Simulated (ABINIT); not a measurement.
# WN2 (P-6m2): G0W0 in ABINIT against the screening cutoff in the self-energy, part 2 of 2

How does the gap of WN2 (P-6m2) converge in the screening cutoff in the self-energy?

ABINIT 10.8.3; LDA and many-body steps on it, plane waves. Known limits of the many-body steps: not at the basis limit; no spin-orbit coupling; coarse k mesh.

So far. Step 2 (Screening, 3×3×4 mesh, 58 bands, screening to 176.9 eV): Local fields lower ε∞ by 9 %. On a Γ-centred mesh this coarse the value itself is usually too large, while a short band sum pulls it down. Step 5 (2.3 Ha): The gap on the mesh goes from 1.26 eV to 1.66 eV, a correction of +0.40 eV.

### Step 6. 3.2 Ha

Level of this step: G0W0 on LDA, plane waves, norm-conserving pseudopotentials (ABINIT).

Contents of run.abi:

```
acell 3*1.0 Angstrom
rprim 
  2.916411721865 -0.000000000017 0.000000000000
  -1.458205860918 2.525686639039 0.000000000000
  0.000000000000 0.000000000000 3.901108730000
ntypat 2
znucl 74 7
natom 3
typat 1 2 2
xred 
  0.666666666667 0.333333333333 0.500000000000
  0.000000000000 -0.000000000000 0.818249040000
  0.000000000000 -0.000000000000 0.181750960000
pp_dirpath "pseudos"
pseudos "W.upf, N.upf"
ecut 36
ngkpt 3 3 4
nshiftk 1
shiftk 0 0 0
kptopt 1
chksymbreak 0
istwfk *1
occopt 1
irdwfk 1
optdriver 4
nband 58
gwcalctyp 0
ecutsigx 36
symsigma 1
nkptgw 3
kptgw 
  0.3333333333 0.3333333333 0.5000000000
  0.3333333333 0.3333333333 0.0000000000
  0.0000000000 0.0000000000 0.0000000000
bdgw 
  11 14
  11 14
  10 14
ecuteps 3.2
irdscr 1
ppmodel 1
indata_prefix "in"
outdata_prefix "out"
tmpdata_prefix "tmp"
```

Launch:

```console
$ OMP_NUM_THREADS=1 mpirun -n 4 abinit run.abi > log
```

Log:

```text
.Version 10.8.3 of ABINIT. v10.8.2 released Aug 2026.

 Symmetries : space group P-6 m 2 (#187); Bravais hP (primitive hexag.)
[... echo of the input left out ...]
== DATASET  1 ==================================================================
-   mpi_nproc: 4, omp_nthreads: 1 (-1 if OMP is not activated)

--- !DatasetInfo
iteration_state: {dtset: 1, }
dimensions: {natom: 3, nkpt: 9, mband: 58, nsppol: 1, nspinor: 1, nspden: 1, mpw: 2041, }
cutoff_energies: {ecut:  36.0, pawecutdg:  -1.0, }
[...]
Band     E0 <VxcDFT>   SigX SigC(E0)      Z dSigC/dE  Sig(E)    E-E0       E
[...]
13  15.556 -17.597 -12.717  -3.396   0.819  -0.221 -16.381   1.215  16.772
       14  15.556 -17.597 -12.717  -3.396   0.819  -0.221 -16.381   1.215  16.772

== END DATASET(S) ==============================================================
================================================================================

 -outvars: echo values of variables after computation  --------
           etotal      0.0000000000E+00
            nband          58
             nkpt           9
          spgroup         187
 [... the other variables as echoed above ...]

 Calculation completed.
```

The job ended after 3 s (4 MPI ranks of Arm Neoverse V1, shared host; peak memory 0.26 GiB).

Numbers from this step:

```
G0W0 gap on the points computed              : 1.680 eV
starting gap on the mesh                     : 1.260 eV
k of the valence top                         : 0.3333, 0.3333, 0.5
k of the conduction bottom                   : 0.3333, 0.3333, 0
least direct G0W0 gap on the computed points : 2.026 eV
```

Against the run before, the gap moves by +0.016 eV.

### Step 7. 4.9 Ha

run.abi: that of step 6 with these lines changed.

```diff
@@ -38,3 +38,3 @@
   10 14
-ecuteps 3.2
+ecuteps 4.9
 irdscr 1
```

Log:

```text
.Version 10.8.3 of ABINIT. v10.8.2 released Aug 2026.

 Symmetries : space group P-6 m 2 (#187); Bravais hP (primitive hexag.)
[... echo of the input left out ...]
== DATASET  1 ==================================================================
-   mpi_nproc: 4, omp_nthreads: 1 (-1 if OMP is not activated)

--- !DatasetInfo
iteration_state: {dtset: 1, }
dimensions: {natom: 3, nkpt: 9, mband: 58, nsppol: 1, nspinor: 1, nspden: 1, mpw: 2041, }
cutoff_energies: {ecut:  36.0, pawecutdg:  -1.0, }
[...]
Band     E0 <VxcDFT>   SigX SigC(E0)      Z dSigC/dE  Sig(E)    E-E0       E
[...]
13  15.556 -17.597 -12.717  -3.419   0.815  -0.227 -16.407   1.190  16.746
       14  15.556 -17.597 -12.717  -3.419   0.815  -0.227 -16.407   1.190  16.746

== END DATASET(S) ==============================================================
================================================================================

 -outvars: echo values of variables after computation  --------
           etotal      0.0000000000E+00
            nband          58
             nkpt           9
          spgroup         187
 [... the other variables as echoed above ...]

 Calculation completed.
```

Elapsed: 3.8 s, on 4 MPI ranks; peak memory 0.35 GiB; 15 s of CPU time.

This step gave:

```yaml
g0w0_gap_on_the_points_computed: 1.713 eV
starting_gap_on_the_mesh: 1.260 eV
k_of_the_valence_top: 0.3333, 0.3333, 0.5
k_of_the_conduction_bottom: 0.3333, 0.3333, 0
least_direct_g0w0_gap_on_the_computed_points: 2.058 eV
```

Against the run before, the gap moves by +0.033 eV.

### Step 8. 6.5 Ha

run.abi: that of step 7 with these lines changed.

```diff
@@ -38,3 +38,3 @@
   10 14
-ecuteps 4.9
+ecuteps 6.5
 irdscr 1
```

Log:

```text
.Version 10.8.3 of ABINIT. v10.8.2 released Aug 2026.

 Symmetries : space group P-6 m 2 (#187); Bravais hP (primitive hexag.)
[... echo of the input left out ...]
== DATASET  1 ==================================================================
-   mpi_nproc: 4, omp_nthreads: 1 (-1 if OMP is not activated)

--- !DatasetInfo
iteration_state: {dtset: 1, }
dimensions: {natom: 3, nkpt: 9, mband: 58, nsppol: 1, nspinor: 1, nspden: 1, mpw: 2041, }
cutoff_energies: {ecut:  36.0, pawecutdg:  -1.0, }
[...]
Band     E0 <VxcDFT>   SigX SigC(E0)      Z dSigC/dE  Sig(E)    E-E0       E
[...]
13  15.556 -17.597 -12.717  -3.417   0.813  -0.231 -16.408   1.189  16.745
       14  15.556 -17.597 -12.717  -3.417   0.813  -0.231 -16.408   1.189  16.745

== END DATASET(S) ==============================================================
================================================================================

 -outvars: echo values of variables after computation  --------
           etotal      0.0000000000E+00
            nband          58
             nkpt           9
          spgroup         187
 [... the other variables as echoed above ...]

 Calculation completed.
```

The job ended after 5.3 s (4 MPI ranks; peak memory 0.39 GiB).

Numbers from this step:

```
G0W0 gap on the points computed              : 1.733 eV
starting gap on the mesh                     : 1.260 eV
k of the valence top                         : 0.3333, 0.3333, 0.5
k of the conduction bottom                   : 0.3333, 0.3333, 0
least direct G0W0 gap on the computed points : 2.074 eV
```

Against the run before, the gap moves by +0.020 eV.

### Step 9. Side by side

Times are wall times on 4 MPI ranks of Arm Neoverse V1, shared host, good to a factor of about two. A run's time includes the screening step that it read.

```
   run   mesh  bands  screening cutoff (eV)  DFT gap (eV)  gap on the mesh (eV)  direct (eV)  ε∞ used  time
0.7 Ha  3×3×4     58                     19         1.260                 1.838        2.465    16.90  11 s
1.3 Ha  3×3×4     58                   35.4         1.260                 1.681        1.919    16.90  11 s
2.3 Ha  3×3×4     58                   62.6         1.260                 1.664        1.942    16.90  11 s
3.2 Ha  3×3×4     58                   87.1         1.260                 1.680        2.026    16.90  12 s
4.9 Ha  3×3×4     58                  133.3         1.260                 1.713        2.058    16.90  12 s
6.5 Ha  3×3×4     58                  176.9         1.260                 1.733        2.074    16.90  14 s
```

### Step 10. Summary of results

| Property | Result |
| --- | --- |
| 0.7 Ha | 1.838 eV |
| 1.3 Ha | 1.681 eV |
| 2.3 Ha | 1.664 eV |
| 3.2 Ha | 1.680 eV |
| 4.9 Ha | 1.713 eV |
| 6.5 Ha | 1.733 eV |
| known limits | not at the basis limit; no spin-orbit coupling; coarse k mesh |

The setting moved: screening cutoff in the self-energy. From 0.7 Ha to 6.5 Ha the gap moves by −0.10 eV, not steadily: it passes through 1.66 eV. The last step still moves it by +0.020 eV. Bands and screening cutoff are coupled, so a series along one setting does not show full convergence. Bands and cutoff are finite, so the gap is not at the basis limit. The miss can reach some tenths of an eV and take either sign; the mesh is an error of its own. In the G0W0 runs levels were corrected at 3 k points alone, so a gap called «on the mesh» is the least over those, and an edge elsewhere would be missed. The 3×3×4 mesh is coarse for this cell, which bears on the long-range parts of exchange and screening. The many-body steps are scalar-relativistic: spin-orbit coupling is not in them.

[Paths, hosts, dates, memory and timing lines, banners, echoed tables and standing remarks are left out of the program output.]

[Logs are printed without paths, hosts, clocks, repeated set-up lines and the standing remarks that a program may print on its own settings, such as how far it seeks lower states.]

[Runs of the session that timed out or met a known fault of the program may be left out.]

[Hosts, paths, dates, database ids (printed as entryN), source tags and the programs' standing remarks are cut or masked in the printed files.]

[G0W0 gaps are taken among the corrected bands and points alone; a level outside them can change the order at an edge.]

[Where the unnamed code stands beside ABINIT at settings called matched, ABINIT's density can come from a denser mesh and the files from another edition; pairs whose starting gaps differed by over 0.03 eV were left out, so agreement reads better than it is.]
